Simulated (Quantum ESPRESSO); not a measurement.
# LuH2 (Fm-3m): what goes wrong in a phonon run

Wanted: the program's answer to mistakes in the inputs for LuH2 (Fm-3m).

Method: DFT LDA, scalar-relativistic, plane waves, JTH PAW pseudopotentials, in Quantum ESPRESSO 7.5.

### Step 1. The structure

It takes space group Fm-3m (No. 225, cubic). Conventional cell: a = 4.913 Å, b = 4.913 Å, c = 4.913 Å, α = 90.00°, β = 90.00°, γ = 90.00°. Nearest to Lu lie 8 H at 2.13 Å. Nearest to H lie 4 Lu at 2.13 Å. Farther neighbours are not listed.

Structure file:

```cif
data_structure
_symmetry_space_group_name_H-M 'P 1'
_symmetry_Int_Tables_number 1
_cell_length_a 3.4742
_cell_length_b 3.4742
_cell_length_c 3.4742
_cell_angle_alpha 60.000
_cell_angle_beta 60.000
_cell_angle_gamma 60.000
_cell_volume 29.65
loop_
_atom_site_label
_atom_site_type_symbol
_atom_site_fract_x
_atom_site_fract_y
_atom_site_fract_z
_atom_site_occupancy
Lu1 Lu 0.00000 0.00000 0.00000 1
H2 H 0.75000 0.75000 0.75000 1
H3 H 0.25000 0.25000 0.25000 1
```

### Step 2. Ground state

Perturbation theory inherits every error of the wavefunctions, so the threshold is set near the limit of the arithmetic. Occupations are smeared.

scf.in reads:

```
&control
   calculation = 'scf'
   prefix = 'x'
   outdir = './tmp'
   pseudo_dir = './pseudo'
   tprnfor = .true.
   tstress = .true.
/
&system
   ibrav = 2
   celldm(1) = 9.28459973
   nat = 3
   ntyp = 2
   ecutwfc = 40.0
   ecutrho = 200.0
   occupations = 'smearing'
   smearing = 'mv'
   degauss = 0.02
/
&electrons
   conv_thr = 1.0d-12
   mixing_beta = 0.7
   electron_maxstep = 100
/
ATOMIC_SPECIES
 Lu    174.9668  Lu.upf
 H       1.0080  H.upf
ATOMIC_POSITIONS crystal
 Lu     0.000000000   0.000000000   0.000000000
 H      0.750000000   0.750000000   0.750000000
 H      0.250000000   0.250000000   0.250000000
K_POINTS automatic
 12 12 12 0 0 0
```

Run with:

```bash
$ OMP_NUM_THREADS=1 mpirun -n 4 pw.x -nk 4 -in scf.in > scf.out
```

What it wrote:

```text
[banners, grids, parts of the stress and lines that vanish by symmetry left out]
Program PWSCF v.7.5
     file Lu.upf: wavefunction(s)  5S 6S 5P 0P 5D 0D 4F 0F renormalized
     file H.upf: wavefunction(s)  1S 0S 0P renormalized
[...]
kinetic-energy cutoff     =      40.0000  Ry
     charge density cutoff     =     200.0000  Ry
     scf convergence threshold =      1.0E-12
[...]
Exchange-correlation= SLA PW NOGX NOGC
                           (   1   4   0   0   0   0   0)
[...]
48 Sym. Ops., with inversion, found
[...]
number of k points=    72  Marzari-Vanderbilt smearing, width (Ry)=  0.0200
[...]
End of self-consistent calculation
[...]
the Fermi energy is    16.7053 ev
!    total energy              =   -1065.19541111 Ry
[...]
convergence has been achieved in  24 iterations
[...]
atom    1 type  1   force =     0.00000000    0.00000000    0.00000000
     atom    2 type  2   force =     0.00000000    0.00000000    0.00000000
     atom    3 type  2   force =    -0.00000000   -0.00000000    0.00000000
     Total force =     0.000000     Total SCF correction =     0.000000
[...]
total   stress  (Ry/bohr**3)                   (kbar)     P=       -3.31
[...]
XML data file, charge density, pseudopotentials, collected wavefunctions

   JOB DONE.
```

Run time: 16 s. Hardware: 4 MPI ranks of Arm Neoverse V2, shared host; 64 s of CPU time.

This step gave:

```yaml
volume_per_atom: 9.884 Å³
pressure: -0.331 GPa
gap_on_the_k_mesh: 0 eV
```

The cell stands at -0.33 GPa, close enough for stiff modes, while soft ones can move.

### Step 3. Linear response at Γ

At q = 0 one unit cell holds all displacements; symmetry groups them into irreducible representations that are solved one by one. With smeared occupations no response to a homogeneous field can be asked.

ph.in reads:

```
phonons
&inputph
   prefix = 'x'
   outdir = './tmp'
   fildyn = 'g.dyn'
   tr2_ph = 1.0d-18
   alpha_mix(1) = 0.4
   nmix_ph = 8
/
0.000000000000 0.000000000000 0.000000000000
```

Run with:

```bash
$ OMP_NUM_THREADS=1 mpirun -n 4 ph.x -nk 4 -in ph.in > ph.out
```

What it wrote:

```text
[banners, grids, parts of the stress and lines that vanish by symmetry left out]
[banner, memory and clock lines left out]
Program PHONON v.7.5

     ./tmp/x.save/

     file Lu.upf: wavefunction(s)  5S 6S 5P 0P 5D 0D 4F 0F renormalized
     file H.upf: wavefunction(s)  1S 0S 0P renormalized

     IMPORTANT: XC functional enforced from input :
     Exchange-correlation= PW
                           (   1   4   0   0   0   0   0)
     Any further DFT definition will be discarded
     Please, verify this is what you really want

     G-vector sticks info

     Reading collected, re-writing distributed wavefunctions in ./tmp/

     Number and degeneracy of irreps per q-point
       N         xq(1)         xq(2)         xq(3)   N irreps
       1   0.000000000   0.000000000   0.000000000       3
        3   3   3

     Calculation of q =    0.0000000   0.0000000   0.0000000

     phonons

     bravais-lattice index     =            2
     lattice parameter (alat)  =       9.2846  a.u.
     unit-cell volume          =     200.0919 (a.u.)^3
     number of atoms/cell      =            3
     number of atomic types    =            2
     kinetic-energy cut-off    =      40.0000  Ry
     charge density cut-off    =     200.0000  Ry
     convergence threshold     =      1.0E-18
     beta                      =       0.4000
     number of iterations used =            8
     Exchange-correlation= PW
                           (   1   4   0   0   0   0   0)

     celldm(1)=    9.28460  celldm(2)=    0.00000  celldm(3)=    0.00000
     celldm(4)=    0.00000  celldm(5)=    0.00000  celldm(6)=    0.00000

     crystal axes: (cart. coord. in units of alat)
               a(1) = ( -0.5000  0.0000  0.5000 )
               a(2) = (  0.0000  0.5000  0.5000 )
               a(3) = ( -0.5000  0.5000  0.0000 )

     reciprocal axes: (cart. coord. in units 2 pi/alat)
               b(1) = ( -1.0000 -1.0000  1.0000 )
               b(2) = (  1.0000  1.0000  1.0000 )
               b(3) = ( -1.0000  1.0000 -1.0000 )

     Atoms inside the unit cell:

     Cartesian axes

     site n.  atom      mass           positions (alat units)
        1  Lu    174.9668   tau(    1) = (    0.00000    0.00000    0.00000  )
        2  H       1.0080   tau(    2) = (   -0.75000    0.75000    0.75000  )
        3  H       1.0080   tau(    3) = (   -0.25000    0.25000    0.25000  )

     Computing dynamical matrix for
                    q = (   0.0000000   0.0000000   0.0000000 )

     49 Sym.Ops. (with q -> -q+G )

     G cutoff =  436.7135  (   9577 G-vectors)     FFT grid: ( 30, 30, 30)
     G cutoff =  349.3708  (   6855 G-vectors)  smooth grid: ( 27, 27, 27)

     number of k points=    72  Marzari-Vanderbilt smearing, width (Ry)=  0.0200
                       cart. coord. in units 2pi/alat
        k(    1) = (   0.0000000   0.0000000   0.0000000), wk =   0.0011574
        k(    2) = (  -0.0833333   0.0833333  -0.0833333), wk =   0.0092593
        k(    3) = (  -0.1666667   0.1666667  -0.1666667), wk =   0.0092593
        [... further k-points left out ...]

     PseudoPot. # 1 for Lu read from file:
     ./pseudo/Lu.upf
     Pseudo is Projector augmented-wave + core cor, Zval = 25.0
     Shape of augmentation charge: SINC**2
     Using radial grid of 1118 points,  8 beta functions with:
                l(1) =   0
                l(2) =   0
                l(3) =   1
                l(4) =   1
                l(5) =   2
                l(6) =   2
                l(7) =   3
                l(8) =   3
     Q(r) pseudized with 0 coefficients

     PseudoPot. # 2 for H  read from file:
     ./pseudo/H.upf
     Pseudo is Projector augmented-wave + core cor, Zval =  1.0
     Shape of augmentation charge: SINC**2
     Using radial grid of  777 points,  3 beta functions with:
                l(1) =   0
                l(2) =   0
                l(3) =   1
     Q(r) pseudized with 0 coefficients

     Mode symmetry, O_h (m-3m)  point group:

     Atomic displacements:
     There are    3 irreducible representations

     Representation     1      3 modes -  To be done

     Representation     2      3 modes -  To be done

     Representation     3      3 modes -  To be done

     Alpha used in Ewald sum =   1.9000

     Representation #   1 modes #   1   2   3

     Self-consistent Calculation
      iter #   1   av.it.:   5.7
      thresh= 1.000E-02 alpha_mix =  0.400 |ddv_scf|^2 =  2.998E-08
      iter #   2   av.it.:  19.0
      thresh= 1.731E-05 alpha_mix =  0.400 |ddv_scf|^2 =  4.907E-09
      iter #   3   av.it.:  19.2
      thresh= 7.005E-06 alpha_mix =  0.400 |ddv_scf|^2 =  1.495E-11
      iter #   4   av.it.:  20.1
      thresh= 3.866E-07 alpha_mix =  0.400 |ddv_scf|^2 =  9.646E-14
      iter #   5   av.it.:  18.9
      thresh= 3.106E-08 alpha_mix =  0.400 |ddv_scf|^2 =  1.591E-14
      iter #   6   av.it.:  20.5
      thresh= 1.261E-08 alpha_mix =  0.400 |ddv_scf|^2 =  1.907E-17
      iter #   7   av.it.:  20.6
      thresh= 4.367E-10 alpha_mix =  0.400 |ddv_scf|^2 =  2.919E-18
      iter #   8   av.it.:  21.4
      thresh= 1.709E-10 alpha_mix =  0.400 |ddv_scf|^2 =  9.456E-21

     End of self-consistent calculation

     Convergence has been achieved

     Representation #   2 modes #   4   5   6

     Self-consistent Calculation
      iter #   1   av.it.:   5.4
      thresh= 1.000E-02 alpha_mix =  0.400 |ddv_scf|^2 =  8.618E-09
      iter #   2   av.it.:  19.8
      thresh= 9.283E-06 alpha_mix =  0.400 |ddv_scf|^2 =  1.786E-09
      iter #   3   av.it.:  20.7
      thresh= 4.227E-06 alpha_mix =  0.400 |ddv_scf|^2 =  6.672E-11
      iter #   4   av.it.:  21.9
      thresh= 8.168E-07 alpha_mix =  0.400 |ddv_scf|^2 =  2.052E-11
      iter #   5   av.it.:  21.6
      thresh= 4.530E-07 alpha_mix =  0.400 |ddv_scf|^2 =  3.559E-12
      iter #   6   av.it.:  21.3
      thresh= 1.887E-07 alpha_mix =  0.400 |ddv_scf|^2 =  4.883E-14
[...]
End of self-consistent calculation

     Convergence has been achieved

     Representation #   3 modes #   7   8   9

     Self-consistent Calculation
[...]
iter #   3   av.it.:  20.8
      thresh= 7.826E-05 alpha_mix =  0.400 |ddv_scf|^2 =  6.248E-09
      iter #   4   av.it.:  21.4
      thresh= 7.904E-06 alpha_mix =  0.400 |ddv_scf|^2 =  1.918E-11
      iter #   5   av.it.:  20.3
      thresh= 4.379E-07 alpha_mix =  0.400 |ddv_scf|^2 =  5.993E-12
      iter #   6   av.it.:  22.4
      thresh= 2.448E-07 alpha_mix =  0.400 |ddv_scf|^2 =  4.682E-14
      iter #   7   av.it.:  20.5
      thresh= 2.164E-08 alpha_mix =  0.400 |ddv_scf|^2 =  5.985E-16
      iter #   8   av.it.:  21.3
      thresh= 2.446E-09 alpha_mix =  0.400 |ddv_scf|^2 =  7.602E-17
      iter #   9   av.it.:  22.4
      thresh= 8.719E-10 alpha_mix =  0.400 |ddv_scf|^2 =  2.496E-19

     End of self-consistent calculation

     Convergence has been achieved

     Number of q in the star =    1
     List of q in the star:
          1   0.000000000   0.000000000   0.000000000

     Diagonalizing the dynamical matrix

     q = (    0.000000000   0.000000000   0.000000000 )

 **************************************************************************
     freq (    1) =      -0.200479 [THz] =      -6.687269 [cm-1]
     freq (    2) =      -0.200479 [THz] =      -6.687269 [cm-1]
     freq (    3) =      -0.200479 [THz] =      -6.687269 [cm-1]
     freq (    4) =      30.841336 [THz] =    1028.756241 [cm-1]
     freq (    5) =      30.841336 [THz] =    1028.756241 [cm-1]
     freq (    6) =      30.841336 [THz] =    1028.756241 [cm-1]
     freq (    7) =      37.137750 [THz] =    1238.782011 [cm-1]
     freq (    8) =      37.137750 [THz] =    1238.782011 [cm-1]
     freq (    9) =      37.137750 [THz] =    1238.782011 [cm-1]
 **************************************************************************

     Mode symmetry, O_h (m-3m)  point group:

     freq (   1-   3) =         -6.7  [cm-1]   --> T_1u G_15  G_4- I
     freq (   4-   6) =       1028.8  [cm-1]   --> T_1u G_15  G_4- I
     freq (   7-   9) =       1238.8  [cm-1]   --> T_2g G_25' G_5+ R
```

It took 3.5 min on 4 MPI ranks; 14 min of CPU time.

This step gave:

| Item | Value |
| --- | --- |
| largest acoustic frequency at the zone centre before the sum rule | -6.69 cm⁻¹ |
| highest optical zone-centre mode (no LO-TO term) | 1239 cm⁻¹ |
| lowest optical zone-centre mode | 1029 cm⁻¹ |

The acoustic modes at Γ come out as far as 6.7 cm⁻¹ from zero, where they should vanish, a small numerical error.

### Step 4. Linear response at Γ: a field response of a metal

A fault is put into the input on purpose.

It starts from a fresh copy of the ground state of step 2.

ph.in: that of step 3 with these lines changed.

```diff
@@ -4,4 +4,5 @@
    outdir = './tmp'
-   fildyn = 'g.dyn'
+   fildyn = 'b.dyn'
    tr2_ph = 1.0d-18
+   epsil = .true.
    alpha_mix(1) = 0.4
```

What it wrote:

```text
[banner, memory and clock lines left out]
Program PHONON v.7.5

     ./tmp/x.save/

     file Lu.upf: wavefunction(s)  5S 6S 5P 0P 5D 0D 4F 0F renormalized
     file H.upf: wavefunction(s)  1S 0S 0P renormalized

     IMPORTANT: XC functional enforced from input :
     Exchange-correlation= PW
                           (   1   4   0   0   0   0   0)
     Any further DFT definition will be discarded
     Please, verify this is what you really want

     G-vector sticks info

     Reading collected, re-writing distributed wavefunctions in ./tmp/

 %%%%%%%%%%%%%%%%%%%%%%%%%%%%%%%%%%%%%%%%%%%%%%%%%%%%%%%%%%%%%%%%%%%%%%%%%%%%%%
     Error in routine phq_readin (1):
     no elec. field with metals
 %%%%%%%%%%%%%%%%%%%%%%%%%%%%%%%%%%%%%%%%%%%%%%%%%%%%%%%%%%%%%%%%%%%%%%%%%%%%%%

     stopping ...
```

It took 1.1 s on 4 MPI ranks.

The program refused the input: “Error in routine phq_readin (1): no elec. field with metals”.

The fault: a field response of a metal.

A metal screens a static field, so ε∞ and Born charges aren't defined; the key has to go.

### Step 5. Response at one wavevector: a misspelt key

It starts from a fresh copy of the ground state of step 2.

ph.in reads:

```
phonons
&inputph
   prefix = 'x'
   outdir = './tmp'
   fildyn = 'b.dyn'
   tr2_ph = 1.0d-18
   alpha_mix(1) = 0.4
   nmix_ph = 8
   tr2ph = 1.0d-14
/
-0.500000000131 -0.500000000131 0.500000000131
```

What it wrote:

```text
[banner, memory and clock lines left out]
Program PHONON v.7.5

 %%%%%%%%%%%%%%%%%%%%%%%%%%%%%%%%%%%%%%%%%%%%%%%%%%%%%%%%%%%%%%%%%%%%%%%%%%%%%%
     Error in routine  read_namelists (1):
      bad line in namelist &inputph: "   tr2ph = 1.0d-14" (error could be in the previous line)
 %%%%%%%%%%%%%%%%%%%%%%%%%%%%%%%%%%%%%%%%%%%%%%%%%%%%%%%%%%%%%%%%%%%%%%%%%%%%%%

     stopping ...
```

The job ended after 0.48 s (4 MPI ranks).

The program refused the input: “Error in routine read_namelists (1): bad line in namelist &inputph: " tr2ph = 1.0d-14" (error could be in the previous line)”.

The fault: a misspelt key.

The parser knows a fixed set of names; the spelling has to be mended.

### Step 6. Outcome

| Property | Result |
| --- | --- |
| A field response of a metal (ph.x) | refused: Error in routine phq_readin (1): no elec. field with metals |
| A misspelt key (ph.x) | refused: Error in routine read_namelists (1): bad line in namelist &inputph: " tr2ph = 1.0d-14" (error could be in the previous line) |

An error message ends the chain for a field response of a metal and a misspelt key.

[Host names and launcher messages were left out of these logs when they were recorded.]

[Logs are printed without paths, hosts, clocks, repeated set-up lines and the standing remarks that a program may print on its own settings, such as how far it seeks lower states.]

[Hosts, paths, dates, database ids (printed as entryN), source tags and the programs' standing remarks are cut or masked in the printed files.]
